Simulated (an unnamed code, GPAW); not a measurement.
# Polarisability and absorbance of two-dimensional Y2ClF (model structure), part 2 of 2

A sheet has no bulk dielectric constant, so the results for Y2ClF (model structure) are given per area. The cell was made here by substitution or stacking, whether or not such a phase is known. The cell is first relaxed with the unnamed code.

GPAW 26.7.0; DFT, PBE, plane-wave PAW (GPAW data sets), scalar-relativistic, RPA, optical limit.

So far: The starting structure; Relaxation.

### 3. Ground state

First the ground state: is it a metal or has it a gap?

This step: DFT, PBE, plane-wave PAW (GPAW data sets), scalar-relativistic, ground state (GPAW 26.7.0).

The cell differs from the one that the last finished run ended in (c 35.245 → 22.149 Å).

File gs.py:

```python
from ase import Atoms
from ase.dft.bandgap import bandgap
from gpaw import GPAW, PW, FermiDirac

atoms = Atoms(['Y', 'Y', 'Cl', 'F'],
              cell=[[3.678586218589, 0.000000003001, 0.000000000000],
                    [1.839293106696, 3.185749116810, 0.000000000000],
                    [0.000000000000, 0.000000000000, 22.149085000000]],
              scaled_positions=[[0.666666666667, 0.666666666667, 0.450054369700],
                                [0.333333333333, 0.333333333333, 0.579108449500],
                                [1.000000000000, 0.000000000000, 0.370111678600],
                                [1.000000000000, 0.000000000000, 0.629888321400]],
              pbc=[True, True, False])
atoms.calc = GPAW(mode=PW(400), xc='PBE', kpts={'size': (7, 7, 1), 'gamma': True},
                  occupations=FermiDirac(0.05), maxiter=150, txt='gs.txt')
print('energy (eV)', atoms.get_potential_energy())
print('Fermi level (eV)', atoms.calc.get_fermi_level())
print('valence electrons', atoms.calc.get_number_of_electrons())
print('gap (eV)', bandgap(atoms.calc, output=None)[0])
print('direct gap (eV)', bandgap(atoms.calc, direct=True, output=None)[0])
atoms.calc.write('gs.gpw')
```

Run with:

```console
OMP_NUM_THREADS=1 python gs.py
```

Numbers of over 12 decimals in the logs are rounded to 6 here.

Log:

```text
__  _  _
 | _ |_)|_||  |
 |__||  | ||/\| - 26.7.0

Versions:
  Python: 3.12.14
  ASE:    3.29.0
  Numpy:  2.5.5
  Scipy:  1.18.1
  Libxc:  7.0.0

Input parameters:
  mode=PW(ecut=400.0),
  kpts=MonkhorstPack(size=(7, 7, 1), gamma=True),
  maxiter=150,
  occupations=Occupations(name='fermi-dirac', width=0.05, fixmagmom=False),
  xc=XC(name='PBE')

Diagonalizing LCAO Hamiltonian
Converting LCAO to pw mode

            F
        Y

             Y

            Cl

Atoms  # Å, Bohr magnetons
|   | symbol |        x |        y |         z |    initial magnetic moments |
| 0 |      Y | 3.678586 | 2.123833 |  9.968292 | ( 0.0000,  0.0000,  0.0000) |
| 1 |      Y | 1.839293 | 1.061916 | 12.826722 | ( 0.0000,  0.0000,  0.0000) |
| 2 |     Cl | 3.678586 | 0.000000 |  8.197635 | ( 0.0000,  0.0000,  0.0000) |
| 3 |      F | 3.678586 | 0.000000 | 13.951450 | ( 0.0000,  0.0000,  0.0000) |

Unit cell  # Å
| periodic |        x |        y |         z |   lengths |    angles |
|      yes | 3.678586 | 0.000000 |  0.000000 |  3.678586 | 90.000000 |
|      yes | 1.839293 | 3.185749 |  0.000000 |  3.678586 | 90.000000 |
|       no | 0.000000 | 0.000000 | 22.149085 | 22.149085 | 60.000000 |

Number of symmetries: 6
Symmetry operations  # r_c * U_cc + t_c -> r_c
|   | kind |            matrix            |
| 0 |  E   |  1, 0, 0,  0, 1, 0,  0, 0, 1 |
| 1 |  σ   |  1,-1, 0,  0,-1, 0,  0, 0, 1 |
| 2 |  σ   |  0, 1, 0,  1, 0, 0,  0, 0, 1 |
| 3 |  C3  |  0,-1, 0,  1,-1, 0,  0, 0, 1 |
| 4 |  C3  | -1, 1, 0, -1, 0, 0,  0, 0, 1 |
| 5 |  σ   | -1, 0, 0, -1, 1, 0,  0, 0, 1 |

BZ-sampling:
  Number of BZ points: 49
  Number of IBZ points: 8

  Monkhorst-Pack size: [7, 7, 1]
  Monkhorst-Pack shift: [0, 0, 0]

K-points  # in reciprocal-cell coordinates
|   |                                coordinates |     weight |
| 0 | (  0.00000000,   0.00000000,   0.00000000) | 0.02040816 |
| 1 | (  0.14285714,   0.14285714,   0.00000000) | 0.12244898 |
| 2 | (  0.28571429,   0.14285714,   0.00000000) | 0.12244898 |
| 3 | (  0.28571429,   0.28571429,   0.00000000) | 0.12244898 |
| 4 | (  0.42857143,  -0.28571429,   0.00000000) | 0.12244898 |
| 5 | (  0.42857143,  -0.14285714,   0.00000000) | 0.12244898 |
| 6 | (  0.42857143,   0.28571429,   0.00000000) | 0.24489796 |
| 7 | (  0.42857143,   0.42857143,   0.00000000) | 0.12244898 |

Plane wave coefficients: 4768
Cutoff: 400.0 eV

Spin-components: 1 (collinear spins)
Bands:           26
Projectors:      22
Spin-degeneracy: 2
Datatype:        complex128

Parallelization:
  kpt:    1
  domain: 1
  band:   1

Density:
  Valence electrons: 36.0
  Components: 1
  Grid points: [ 18  18 105]
  Charge: 0.0  # |e|

Potential:
  Grid points: [ 18  18 105]

species:
  Y:
    name:    Yttrium
    id:
    Z:       39.0
    valence: 11
    core:    28
    charge:  0.0  # [|e|]
    compensation charges:
      type: gauss
      rc: 0.40  # [Å]
      lmax: 2
    cutoffs:
      filter: 2.39  # [Å]
      core: 1.70  # [Å]
    projectors
    | kind |    occ | energy [eV] | rcut [Å] |
    |   4s |  2.000 |     -47.973 |    1.328 |
    |   5s |  2.000 |      -4.101 |    1.328 |
    |   4p |  6.000 |     -27.921 |    1.318 |
    |   5p |  0.000 |      -1.441 |    1.318 |
    |   4d |  1.000 |      -2.517 |    1.286 |
    |    d |        |      24.695 |    1.286 |

    Using partial waves for Y as LCAO basis

  Cl:
    name:    Chlorine
    id:
    Z:       17.0
    valence: 7
    core:    10
    charge:  0.0  # [|e|]
    compensation charges:
      type: gauss
      rc: 0.25  # [Å]
      lmax: 2
    cutoffs:
      filter: 1.40  # [Å]
      core: 1.49  # [Å]
    projectors
    | kind |    occ | energy [eV] | rcut [Å] |
    |   3s |  2.000 |     -20.689 |    0.794 |
    |   3p |  5.000 |      -8.594 |    0.794 |
    |    s |        |       6.523 |    0.794 |
    |    p |        |      18.617 |    0.794 |
    |    d |        |       0.000 |    0.794 |

    Using partial waves for Cl as LCAO basis

  F:
    name:    Fluorine
    id:
    Z:       9.0
    valence: 7
    core:    2
    charge:  0.0  # [|e|]
    compensation charges:
      type: gauss
      rc: 0.20  # [Å]
      lmax: 2
    cutoffs:
      filter: 1.14  # [Å]
      core: 0.74  # [Å]
    projectors
    | kind |    occ | energy [eV] | rcut [Å] |
    |   2s |  2.000 |     -29.898 |    0.635 |
    |   2p |  5.000 |     -11.110 |    0.635 |
    |    s |        |      -2.687 |    0.635 |
    |    p |        |      16.102 |    0.635 |
    |    d |        |       0.000 |    0.635 |

    Using partial waves for F as LCAO basis

Reference energy: -199451.798046  # eV

eigensolver:
  PPCG
  Converge bands: occupied
  niter=2

density mixing:
  MSR1-Mixer
  Pratt-step length: 0.05
  Maximum mixing coefficient: 0.75
  Old densities: 10
  SVD Regularization: 0.005
  Good broyden scale: 1.0
  Trust region scale: 1.0
  Backstep threshold: 4.0
  History deletion threshold: 6.0
  Fourier metric: weight=20.0, sigma=0.015

occupation numbers:
  Fermi-Dirac:
    width: 0.0500  # eV

poisson solver:
  ecut: 3200.0  # eV

xc functional:
  name: PBE with 2 nearest neighbor stencil

convergence criteria:
- Maximum [total energy] change in last 3 cyles: 0.0005 eV / valence electron
- Maximum integral of absolute [dens]ity change: 0.0001 electrons / valence electron
- Maximum integral of absolute [eigenst]ate change: 4e-08 eV^2 / valence electron
maximum number of iterations: 150

SCF iterations
|iter     |      energy | eigst |  dens |
|iter:   1||  -20.422540 | -0.28 |       |
|iter:   2||  -20.229839 | -1.86 | -1.17 |
|iter:   3||  -20.179075 | -0.95 | -1.22 |
|iter:   4||  -22.088216 | -0.81 | -1.25 |
|iter:   5||  -19.705936 | -1.37 | -1.11 |
|iter:   6||  -19.636362 | -2.22 | -1.60 |
|iter:   7||  -19.638011 | -2.93 | -2.00 |
|iter:   8||  -19.637246c| -3.96 | -2.44 |
|iter:   9||  -19.637056c| -4.82 | -2.77 |
|iter:  10||  -19.637044c| -5.59 | -3.18 |
|iter:  11||  -19.637060c| -6.54 | -3.56 |
|iter:  12||  -19.637049c| -6.97 | -3.72 |
|iter:  13||  -19.637050c| -7.68c| -4.51c|

Converged in 13 steps
Energy contributions relative to reference atoms: (reference = -199451.798046)

Energy contributions:
  Kinetic:           7.926925
  Coulomb:          -7.654103
  Zero:             -0.232017
  External:          0.000000
  Xc:              -19.640864
  Entropy:          -0.073984
  Spinorbit:         0.000000
  ----------------------------
  Free energy:     -19.674042
  Extrapolated:    -19.637050

dipole moment: (-37.363319, -21.571722, 0.148284)  # |e|*Ang

Fermi level: -0.204
Eigenvalues  # (at kpt = [0.000, 0.000, 0.000])
| band index |      eig [eV] | occ [0-2] |
|          0 |       -43.479 |     2.000 |
|        ... |               |           |
|         10 |        -7.149 |     2.000 |
|         11 |        -7.135 |     2.000 |
|         12 |        -7.133 |     2.000 |
|         13 |        -5.654 |     2.000 |
|         14 |        -4.199 |     2.000 |
|         15 |        -4.199 |     2.000 |
|         16 |        -2.518 |     2.000 |
|         17 |        -0.557 |     1.998 |
|         18 |         1.662 |     0.000 |
|         19 |         1.662 |     0.000 |
|         20 |         1.668 |     0.000 |
|         21 |         1.721 |     0.000 |
|         22 |         2.319 |     0.000 |
|         23 |         2.319 |     0.000 |
|         24 |         2.896 |     0.000 |
|         25 |         2.896 |     0.000 |

No gap
No difference between direct/indirect transitions
vacuum-level: 3.681  # V

--- standard output ---
energy (eV) -19.637050
Fermi level (eV) -0.204401
valence electrons 36.0
gap (eV) 0.0
direct gap (eV) 0.0
```

Numbers from this step:

| Property | Result |
| --- | --- |
| energy | -19.64 eV |
| Fermi energy | -0.2044 eV |
| electrons | 36 |

There are states at the Fermi level within the smearing, so the occupations stay smeared and the carriers get a Drude term.

### 4. Bands for the response

The response needs many more empty bands than the density does.

This step: DFT, PBE, plane-wave PAW (GPAW data sets), scalar-relativistic, bands at fixed density (GPAW 26.7.0).

File nscf.py:

```python
from ase.dft.bandgap import bandgap
from gpaw import GPAW, FermiDirac

calc = GPAW('gs.gpw').fixed_density(kpts={'size': (24, 24, 1), 'gamma': True}, nbands=69, convergence={'bands': 63},
                                    occupations=FermiDirac(0.05), txt='nscf.txt')
print('gap (eV)', bandgap(calc, output=None)[0])
print('direct gap (eV)', bandgap(calc, direct=True, output=None)[0])
print('top band over the Fermi level (eV)', min(calc.get_eigenvalues(kpt=k)[62] for k in range(len(calc.get_ibz_k_points()))) - calc.get_fermi_level())
calc.write('full.gpw', mode='all')
```

Run with:

```console
OMP_NUM_THREADS=1 python nscf.py
```

Log:

```text
Diagonalizing LCAO Hamiltonian
Converting LCAO to pw mode
convergence criteria:
- Maximum integral of absolute [eigenst]ate change: 4e-08 eV^2 / valence electron
maximum number of iterations: 150

SCF iterations
|iter     |      energy | eigst |  dens |
|iter:   1||             | +3.22 |       |
|iter:   2||             | +1.97 |       |
|iter:   3||             | +0.98 |       |
|iter:   4||             | -0.07 |       |
|iter:   5||             | -0.82 |       |
|iter:   6||             | -1.47 |       |
|iter:   7||             | -2.05 |       |
|iter:   8||             | -2.61 |       |
|iter:   9||             | -3.11 |       |
|iter:  10||             | -3.60 |       |
|iter:  11||             | -4.01 |       |
|iter:  12||             | -4.43 |       |
|iter:  13||             | -4.77 |       |
|iter:  14||             | -5.11 |       |
|iter:  15||             | -5.39 |       |
|iter:  16||             | -5.55 |       |
|iter:  17||             | -5.88 |       |
|iter:  18||             | -6.18 |       |
|iter:  19||             | -6.46 |       |
|iter:  20||             | -6.57 |       |
|iter:  21||             | -6.83 |       |
|iter:  22||             | -7.08 |       |
|iter:  23||             | -7.25 |       |
|iter:  24||             | -7.52c|       |
SCF steps: 24
  __  _  _
 | _ |_)|_||  |
 |__||  | ||/\| - 26.7.0

Versions:
  Python: 3.12.14
  ASE:    3.29.0
  Numpy:  2.5.5
  Scipy:  1.18.1
  Libxc:  7.0.0

Input parameters:
  mode=PW(ecut=400.0),
  convergence={'bands': 63},
  gpts=array([ 18,  18, 105]),
  kpts=MonkhorstPack(size=(24, 24, 1), gamma=True),
  maxiter=150,
  nbands=69,
  occupations=Occupations(name='fermi-dirac', width=0.05, fixmagmom=False),
  parallel={},
  xc=XC(name='PBE')

--- standard output ---
gap (eV) 0.0
direct gap (eV) 0.0
top band over the Fermi level (eV) 16.300096
```

### 5. Dielectric function, RPA

Local fields let the induced charge screen the field inside the cell, which as a rule lowers ε, most along directions where the density is uneven.

This step: DFT, PBE, plane-wave PAW (GPAW data sets), scalar-relativistic, RPA, optical limit (GPAW 26.7.0).

File df.py:

```python
from gpaw.response.df import DielectricFunction

df = DielectricFunction('full.gpw', frequencies={'type': 'nonlinear', 'domega0': 0.03, 'omega2': 8},
                        ecut=50,
                        eta=0.05,
                        nbands=63,
                        truncation='2D',
                        rate=0.1,
                        txt='df.txt')
for direction in ['x', 'z']:
    df.get_polarizability(xc='RPA', direction=direction, filename=f'df_{direction}.csv')
```

Run with:

```console
OMP_NUM_THREADS=1 python df.py
```

Log:

```text
Using integrator: PointIntegrator
NonLinearFrequencyDescriptor(from 0.000 to 62.066 eV, 492 points)
Nonperiodic BCs:  [False False  True]
Using integrator: PointIntegrator
NonLinearFrequencyDescriptor(from 0.000 to 62.066 eV, 492 points)
Nonperiodic BCs:  [False False  True]
Using integrator: PointIntegrator

Calculating chi0 body with:
    Ground state adapter containing:
    Number of spins: 1
    Number of kpoints: 576
    Number of irreducible kpoints: 61
    Number of completely occupied states: 16
    Number of partially occupied states: 19

    Linear response parametrization:
    q_c: [0.0, 0.0, 0.0]
    Number of frequency points: 492
    Planewave cutoff: 50.0
    Number of bands: 63
    Number of planewaves: 205
    Broadening (eta): 0.05

Integrating chi0 body.

Symmetries of q_c:
    Direct symmetries (Uq -> q): 6
    Indirect symmetries (TUq -> q): 6
In total 12 allowed symmetries.

61 groups of equivalent kpoints. 89.409722% reduction.

Integral kind: spectral function

Calculating chi0 optical extensions with:
    Ground state adapter containing:
    Number of spins: 1
    Number of kpoints: 576
    Number of irreducible kpoints: 61
    Number of completely occupied states: 16
    Number of partially occupied states: 19

    Linear response parametrization:
    Number of frequency points: 492
    Planewave cutoff: 50.0
    Number of bands: 63
    Number of planewaves: 205
    Broadening (eta): 0.05
Integrating chi0 head and wings.

Symmetries of q_c:
    Direct symmetries (Uq -> q): 6
    Indirect symmetries (TUq -> q): 6
In total 12 allowed symmetries.

61 groups of equivalent kpoints. 89.409722% reduction.

Integral kind: spectral function wings

Calculating drude chi0 with:
    Number of frequency points:492
    Plasma frequency decay rate: 0.1 eV

    Ground state adapter containing:
    Number of spins: 1
    Number of kpoints: 576
    Number of irreducible kpoints: 61
    Number of completely occupied states: 16
    Number of partially occupied states: 19

Symmetries of q_c:
    Direct symmetries (Uq -> q): 6
    Indirect symmetries (TUq -> q): 6
In total 12 allowed symmetries.

61 groups of equivalent kpoints. 89.409722% reduction.

Integral kind: intraband
Plasma frequency:
[[1.24+0.j 0.  -0.j 0.  -0.j]
 [0.  -0.j 1.24+0.j 0.  +0.j]
 [0.  +0.j 0.  +0.j 0.01-0.j]]
```

The absorbance of the free sheet, E ∥ x has structure finer than the step of the table below, so its rows give means over 0.5 eV, whole bins alone (the curve runs from 0.305 to 16.2 eV). Peaks (eV: height): 2.59: 7.71, 4.42: 5.97, 5.22: 7.04, 6.49: 11.4, 7.10: 8.48, 8.39: 8.34, 10.03: 8.15.

Sum at mesh points, not converged in k. Absorbance of the free sheet, E ∥ x against photon energy; means over each step:

| photon energy (eV) | absorbance of the free sheet, E ∥ x (%) |
| --- | --- |
| 1.0 | 0.811 |
| 1.5 | 1.33 |
| 2.0 | 3.79 |
| 2.5 | 6.75 |
| 3.0 | 6.78 |
| 3.5 | 4.93 |
| 4.0 | 4.02 |
| 4.5 | 5.34 |
| 5.0 | 6.15 |
| 5.5 | 5.40 |
| 6.0 | 8.90 |
| 6.5 | 9.92 |
| 7.0 | 7.52 |
| 7.5 | 6.74 |
| 8.0 | 7.13 |
| 8.5 | 7.96 |
| 9.0 | 7.55 |
| 9.5 | 7.54 |
| 10.0 | 7.18 |
| 10.5 | 6.65 |
| 11.0 | 6.96 |
| 11.5 | 6.02 |
| 12.0 | 4.77 |
| 12.5 | 3.89 |
| 13.0 | 4.33 |
| 13.5 | 4.32 |
| 14.0 | 4.38 |
| 14.5 | 5.17 |
| 15.0 | 4.87 |
| 15.5 | 3.92 |

The Im polarisability per area has structure finer than the step of the table below, so its rows give means over 0.5 eV, whole bins alone (the curve runs from 0.305 to 16.2 eV). Peaks (eV: height): E ∥ x 2.36: 4.98, 2.59: 5.09, 4.42: 2.26, 5.22: 2.28, 6.49: 3.12; E ∥ z 13.51: 1.11, 14.31: 1.04.

Sum at mesh points, not converged in k. Im polarisability per area against photon energy; means over each step:

| photon energy (eV) | E ∥ x (Å) | E ∥ z (Å) |
| --- | --- | --- |
| 1.0 | 1.34 | 0.00228 |
| 1.5 | 1.38 | 0.00816 |
| 2.0 | 3.06 | 0.0239 |
| 2.5 | 4.55 | 0.0382 |
| 3.0 | 3.82 | 0.0375 |
| 3.5 | 2.36 | 0.0357 |
| 4.0 | 1.65 | 0.0774 |
| 4.5 | 1.97 | 0.0854 |
| 5.0 | 2.06 | 0.104 |
| 5.5 | 1.64 | 0.0962 |
| 6.0 | 2.57 | 0.118 |
| 6.5 | 2.68 | 0.0851 |
| 7.0 | 1.83 | 0.0793 |
| 7.5 | 1.52 | 0.173 |
| 8.0 | 1.51 | 0.0968 |
| 8.5 | 1.60 | 0.150 |
| 9.0 | 1.43 | 0.213 |
| 9.5 | 1.35 | 0.259 |
| 10.0 | 1.22 | 0.227 |
| 10.5 | 1.07 | 0.251 |
| 11.0 | 1.07 | 0.421 |
| 11.5 | 0.877 | 0.391 |
| 12.0 | 0.658 | 0.374 |
| 12.5 | 0.510 | 0.478 |
| 13.0 | 0.548 | 0.766 |
| 13.5 | 0.526 | 1.02 |
| 14.0 | 0.513 | 0.898 |
| 14.5 | 0.591 | 0.992 |
| 15.0 | 0.537 | 0.813 |
| 15.5 | 0.414 | 0.518 |

### 6. Outcome

In words: At this level (PBE, RPA) the Y2ClF sheet is metallic or nearly so and absorbs 5.4 % of green light at normal incidence. The carriers' damping of 0.1 eV is typed, not computed; it shapes the response at the lowest energies. The curves end at 16 eV, about where the summed bands run out. GPAW gives the polarisability directly, with the Coulomb interaction cut off across the sheet. In this version of GPAW the matrix elements of the optical limit are incomplete, which can lower ε − 1 by up to a tenth where first-row anions or d states rule, and shift it by more in d metals. GPAW's carrier term has the form −ωp²/(ω + i·rate)², which damps like twice the rate and fails at low energy, so the curves leave the lowest energies out. The sum runs over mesh points 0.08 Å⁻¹ apart with no interpolation, so peaks are partly noise of the mesh, and the Drude plasma energy, a sum over the Fermi surface, isn't converged.

[Machine, clock and banner lines and Python warnings are left out of the logs.]

[Logs are printed without paths, hosts, clocks, repeated set-up lines and the standing remarks that a program may print on its own settings, such as how far it seeks lower states.]

[Hosts, paths, dates, database ids (printed as entryN), source tags and the programs' standing remarks are cut or masked in the printed files.]
